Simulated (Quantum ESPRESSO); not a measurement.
# Magnetic state of HoSi2 from several starts

Aim: find out which collinear order of HoSi2 costs least.

Main program and level: Quantum ESPRESSO 7.5; PBE with U = 7.5 eV on Ho f (atomic projectors); plane waves with SSSP 1.3 efficiency PBE potentials, no spin-orbit coupling.

Report form: the programs' logs are mostly left out.

## 1. The starting structure

It takes space group P6/mmm (No. 191, hexagonal). The conventional cell has a = 3.816 Å, b = 3.816 Å, c = 4.107 Å, α = 90.00°, β = 90.00°, γ = 120.00°. Nearest to Ho lie 12 Si at 3.01 Å. Nearest to Si lie 3 Si at 2.20 Å and 6 Ho at 3.01 Å. Farther neighbours are not listed.

Structure file:

```cif
data_structure
_symmetry_space_group_name_H-M 'P 1'
_symmetry_Int_Tables_number 1
_cell_length_a 3.8160
_cell_length_b 3.8160
_cell_length_c 4.1070
_cell_angle_alpha 90.000
_cell_angle_beta 90.000
_cell_angle_gamma 120.000
_cell_volume 51.79
loop_
_atom_site_label
_atom_site_type_symbol
_atom_site_fract_x
_atom_site_fract_y
_atom_site_fract_z
_atom_site_occupancy
Ho1 Ho 0.00000 0.00000 0.00000 1
Si2 Si 0.33333 0.66667 0.50000 1
Si3 Si 0.66667 0.33333 0.50000 1
```

The cell comes from the Crystallography Open Database.

## 2. Start 1: ferro +

The signs are those of the starting moments on the seeded atoms, the atoms that are given a moment.

pw.in

```
&CONTROL
  calculation = 'scf'
  prefix = 'pwscf'
  outdir = './tmp'
  pseudo_dir = './pseudo'
  disk_io = 'nowf'
/
&SYSTEM
  ibrav = 0
  celldm(1) = 8
  nat = 3
  ntyp = 2
  ecutwfc = 50
  ecutrho = 400
  nbnd = 24
  occupations = 'smearing'
  smearing = 'fd'
  degauss = 0.00734986
  nspin = 2
  starting_magnetization(1) = 0.1905
  starting_magnetization(2) = 0
/
&ELECTRONS
  conv_thr = 6d-09
  electron_maxstep = 150
  mixing_beta = 0.3
/
ATOMIC_SPECIES
Ho    164.9303 Ho.paw.z_21.atompaw.wentzcovitch.v1.2.upf
Si     28.0850 Si.pbe-n-rrkjus_psl.1.0.0.UPF
CELL_PARAMETERS alat
   0.9013993614465    0.0000000000000    0.0000000000000
  -0.4506996807232    0.7806347459580    0.0000000000000
   0.0000000000000    0.0000000000000    0.9701381492298
ATOMIC_POSITIONS crystal
Ho      0.0000000000    0.0000000000    0.0000000000
Si      0.3333333333    0.6666666667    0.5000000000
Si      0.6666666667    0.3333333333    0.5000000000
K_POINTS automatic
8 8 8 0 0 0
HUBBARD {atomic}
U Ho-4f 7.5000
```

The run is started by

```sh
$ OMP_NUM_THREADS=1 mpirun -n 4 pw.x -nk 4 -in pw.in > pw.out
```

Wall time 1.9 min (4 MPI ranks of Intel Xeon Platinum 8259CL at 2.50GHz (Skylake/Cascade Lake), shared host); peak memory 1 GiB.

Spin moment in the atom's sphere by atom:

| atom | spin moment in the atom's sphere (μB) |
| --- | --- |
| Ho1 | 3.70 |
| Si2 | -0.02 |
| Si3 | -0.02 |

Numbers from this step:

```yaml
smearing_term_ts: 0.2138 eV
magnetization: 3.538 μB
absolute_magnetization: 3.864 μB
final_state: ferromagnetic
```

Spin density in the ab plane at fractional z = 0.500, with atoms of Si within 0.2 Å of it.

Ten even steps from '_' (-1.11 × 1e-2 e/Å³) to '@' (-0.02 × 1e-2 e/Å³), each cell a mean:
```
##**==--==**@@%%++----++####
**==--::==%%@@**::::--++****
==--..::**%%%%==..::--==++++
------++==--**==::----------
++**##**__==%%**++==::..::==
%%@@@@##**@@@@@@##==::::==##
@@##++==++##@@@@%%**++**%%@@
**==::..--**%%@@@@++++@@@@%%
==::::::--==++##++__++##++==
----------::--**++++++::::--
++++++==::..--##@@**::..::==
####**==::--++@@%%++::--==**
%%##++==--++%%@@##==--==**##
```
Columns run along a (3.8 Å), rows up along b (3.8 Å). Atoms in or near the plane, at fractional coordinates: Si at (0.33, 0.67), Si at (0.67, 0.33).

Valence density in the ab plane at fractional z = 0.500, with atoms of Si within 0.2 Å of it. It is the smooth field of the valence electrons, not physical close to the nuclei.

Ten even steps from '_' (1.10 × 1e-1 e/Å³) to '@' (8.66 × 1e-1 e/Å³), each cell a mean:
```
______::--++**++==::..______
____..--========--::..______
..::----::....::--::..______
::----..==**..::--::::......
====::--@@++::====----::----
++++::..::::++**++==----==++
**++--::--++****++::..::++**
++==----==++++++::----..==++
--::::::--====::==@@==::====
........::----..--==..----::
______..::----::::::----....
______..::--==++++==--..____
______..::==++**++--::..____
```
Columns run along a (3.8 Å), rows up along b (3.8 Å). Atoms in or near the plane, at fractional coordinates: Si at (0.33, 0.67), Si at (0.67, 0.33).

## 3. Run 2, typed as antiferro q=(0,0,1/2) +−

The cell is doubled to 6 atoms to hold this order. The wavevector q is in fractions of the reciprocal vectors of the crystal's primitive cell, as the cells of these inputs are built from it; moments change sign between cells as cos(2π q·R).

pw.in

```
&CONTROL
  calculation = 'scf'
  prefix = 'pwscf'
  outdir = './tmp'
  pseudo_dir = './pseudo'
  disk_io = 'nowf'
/
&SYSTEM
  ibrav = 0
  celldm(1) = 8
  nat = 6
  ntyp = 3
  ecutwfc = 50
  ecutrho = 400
  nbnd = 39
  occupations = 'smearing'
  smearing = 'fd'
  degauss = 0.00734986
  nspin = 2
  starting_magnetization(1) = 0.1905
  starting_magnetization(2) = -0.1905
  starting_magnetization(3) = 0
/
&ELECTRONS
  conv_thr = 1.2d-08
  electron_maxstep = 150
  mixing_beta = 0.3
/
ATOMIC_SPECIES
Ho1   164.9303 Ho.paw.z_21.atompaw.wentzcovitch.v1.2.upf
Ho2   164.9303 Ho.paw.z_21.atompaw.wentzcovitch.v1.2.upf
Si     28.0850 Si.pbe-n-rrkjus_psl.1.0.0.UPF
CELL_PARAMETERS alat
   0.9013993614465    0.0000000000000    0.0000000000000
  -0.4506996807232    0.7806347459580    0.0000000000000
   0.0000000000000    0.0000000000000    1.9402762984595
ATOMIC_POSITIONS crystal
Ho1     0.0000000000    0.0000000000    0.0000000000
Ho2     0.0000000000    0.0000000000    0.5000000000
Si      0.3333333333    0.6666666667    0.2500000000
Si      0.3333333333    0.6666666667    0.7500000000
Si      0.6666666667    0.3333333333    0.2500000000
Si      0.6666666667    0.3333333333    0.7500000000
K_POINTS automatic
8 8 4 0 0 0
HUBBARD {atomic}
U Ho1-4f 7.5000
U Ho2-4f 7.5000
```

Wall time 14 min (4 MPI ranks); peak memory 1.5 GiB.

Residual by cycle:

cycle, log10 residual and a bar from the least value:
```
        1        1.9 ##############################
        6        2.0 ##############################
       10        0.7 ####################
       15        1.1 #######################
       20        0.1 ################
       25        0.4 ##################
       29       -0.5 ###########
       34       -0.8 #########
       39       -1.9 
       44       -1.6 ##
       48       -1.2 #####
       53       -1.3 ####
```

The run was cut off at its time limit.

After 53 cycles the residual stands at 0.047.

## 4. Run 3 (antiferro q=(0,1/2,0) +−)

This order needs a doubled cell of 6 atoms.

pw.in, as its differences from that of step 3:

```diff
@@ -34,13 +34,13 @@
    0.9013993614465    0.0000000000000    0.0000000000000
-  -0.4506996807232    0.7806347459580    0.0000000000000
-   0.0000000000000    0.0000000000000    1.9402762984595
+  -0.9013993614465    1.5612694919159    0.0000000000000
+   0.0000000000000    0.0000000000000    0.9701381492298
 ATOMIC_POSITIONS crystal
 Ho1     0.0000000000    0.0000000000    0.0000000000
-Ho2     0.0000000000    0.0000000000    0.5000000000
-Si      0.3333333333    0.6666666667    0.2500000000
-Si      0.3333333333    0.6666666667    0.7500000000
-Si      0.6666666667    0.3333333333    0.2500000000
-Si      0.6666666667    0.3333333333    0.7500000000
+Ho2     0.0000000000    0.5000000000    0.0000000000
+Si      0.3333333333    0.3333333334    0.5000000000
+Si      0.3333333333    0.8333333333    0.5000000000
+Si      0.6666666667    0.1666666666    0.5000000000
+Si      0.6666666667    0.6666666666    0.5000000000
 K_POINTS automatic
-8 8 4 0 0 0
+8 4 8 0 0 0
 HUBBARD {atomic}
```

Elapsed: 15 min, on 4 MPI ranks; peak memory 1.8 GiB.

Residual by cycle:

cycle, log10 residual and a bar from the least value:
```
        1        1.8 ############################
        4        1.4 #####################
        7        1.0 ###############
       10        1.0 ###############
       13        0.9 #############
       16        2.0 ##############################
       20        0.8 #############
       23        0.7 ###########
       26        0.0 
       29        0.6 ########
       32        0.7 ###########
       35        0.3 #####
```

The run was cut off at its time limit.

After 35 cycles the residual stands at 2.1.

## 5. Run 4 (antiferro q=(0,1/2,1/2) +−)

The cell is doubled to 6 atoms to hold this order.

pw.in, as its differences from that of step 4:

```diff
@@ -35,3 +35,3 @@
   -0.9013993614465    1.5612694919159    0.0000000000000
-   0.0000000000000    0.0000000000000    0.9701381492298
+  -0.4506996807232    0.7806347459580    0.9701381492298
 ATOMIC_POSITIONS crystal
@@ -39,6 +39,6 @@
 Ho2     0.0000000000    0.5000000000    0.0000000000
-Si      0.3333333333    0.3333333334    0.5000000000
-Si      0.3333333333    0.8333333333    0.5000000000
-Si      0.6666666667    0.1666666666    0.5000000000
-Si      0.6666666667    0.6666666666    0.5000000000
+Si      0.3333333333    0.0833333333    0.5000000000
+Si      0.3333333333    0.5833333333    0.5000000000
+Si      0.6666666667    0.9166666666    0.5000000000
+Si      0.6666666667    0.4166666666    0.5000000000
 K_POINTS automatic
```

The job ended after 18 min (4 MPI ranks; peak memory 1.8 GiB).

Residual by cycle:

cycle, log10 residual and a bar from the least value:
```
        1        1.8 ##############################
        4        1.4 #########################
        8        1.1 #####################
       11        1.5 ##########################
       14        0.9 ##################
       18        0.6 ###############
       21        0.4 ############
       25       -0.1 ######
       28       -0.3 ###
       31       -0.3 ####
       35       -0.5 
       38       -0.6
```

The run was cut off at its time limit.

After 38 cycles the residual stands at 0.28.

## 6. Run 5, typed as no spin polarisation

pw.in

```
&CONTROL
  calculation = 'scf'
  prefix = 'pwscf'
  outdir = './tmp'
  pseudo_dir = './pseudo'
  disk_io = 'nowf'
/
&SYSTEM
  ibrav = 0
  celldm(1) = 8
  nat = 3
  ntyp = 2
  ecutwfc = 50
  ecutrho = 400
  nbnd = 22
  occupations = 'smearing'
  smearing = 'fd'
  degauss = 0.00734986
/
&ELECTRONS
  conv_thr = 6d-09
  electron_maxstep = 150
  mixing_beta = 0.3
/
ATOMIC_SPECIES
Ho    164.9303 Ho.paw.z_21.atompaw.wentzcovitch.v1.2.upf
Si     28.0850 Si.pbe-n-rrkjus_psl.1.0.0.UPF
CELL_PARAMETERS alat
   0.9013993614465    0.0000000000000    0.0000000000000
  -0.4506996807232    0.7806347459580    0.0000000000000
   0.0000000000000    0.0000000000000    0.9701381492298
ATOMIC_POSITIONS crystal
Ho      0.0000000000    0.0000000000    0.0000000000
Si      0.3333333333    0.6666666667    0.5000000000
Si      0.6666666667    0.3333333333    0.5000000000
K_POINTS automatic
8 8 8 0 0 0
HUBBARD {atomic}
U Ho-4f 7.5000
```

It took 79 s on 4 MPI ranks; peak memory 0.9 GiB.

Read from the output:

| Quantity | Value |
| --- | --- |
| smearing term TS | 0.5322 eV |
| final state | non-magnetic (no spin polarisation) |

## 7. The states side by side

An order is kept where moments of 0.15 μB or more survive with the typed signs; meshes match where a doubled cell samples the same k points as the first cell.

Orders:

| start | final state | typed order kept | energy over the lowest (meV a seeded atom) | largest site moment (μB) | net moment (μB a cell of the first run) | mesh matched | CPU time (s) |
| --- | --- | --- | --- | --- | --- | --- | --- |
| ferro + | ferromagnetic | yes | 0 | 3.697 | 3.538 | yes | 460.7 |
| no spin polarisation | non-magnetic | - | 5847 | 0 | 0 | yes | 310.9 |

## 8. Occupations of the corrected shells in the lowest state

Occupations of the Hubbard shells:

| block | type | shell | spin | electrons | occupation numbers |
| --- | --- | --- | --- | --- | --- |
| 1 | Ho | 4f | up | 7.007 | 0.999 1.000 1.001 1.001 1.002 1.002 1.002 |
| 1 | Ho | 4f | down | 3.352 | 0.006 0.263 0.263 0.417 0.417 0.993 0.994 |

## 9. Summary of results

- state of the parallel start: ferromagnetic (from ferro +)
- largest site moment: 3.70 μB
- state without moments (under the same U): 5847 meV a seeded atom higher

In words: Under a U the spinless run pays the Hubbard penalty of a partly filled shell, so its energy overstates what forming the moments gains. No opposed start converged, so the orders are not ranked. Open 4f shells have many stationary orbital fillings, so the state need not be the lowest, and spin-only moments miss the orbital part. Energies are free energies at an electronic temperature of 1160 K, which lowers moments and differences where the moments are itinerant. Degenerate orbitals of a corrected shell are partly filled. Whether a state of lower symmetry lies under this one was not tested; under a U it often does.

[Logs and program files are shortened in this print: banners, set-up blocks, solver, clock and traceback lines can be left out without a mark of their own.]

[Logs are printed without paths, hosts, clocks, repeated set-up lines and the standing remarks that a program may print on its own settings, such as how far it seeks lower states.]

[Hosts, paths, dates, database ids (printed as entryN), source tags and the programs' standing remarks are cut or masked in the printed files.]

[Where a cell is said to come from a database of computed structures, the database is the Materials Project.]
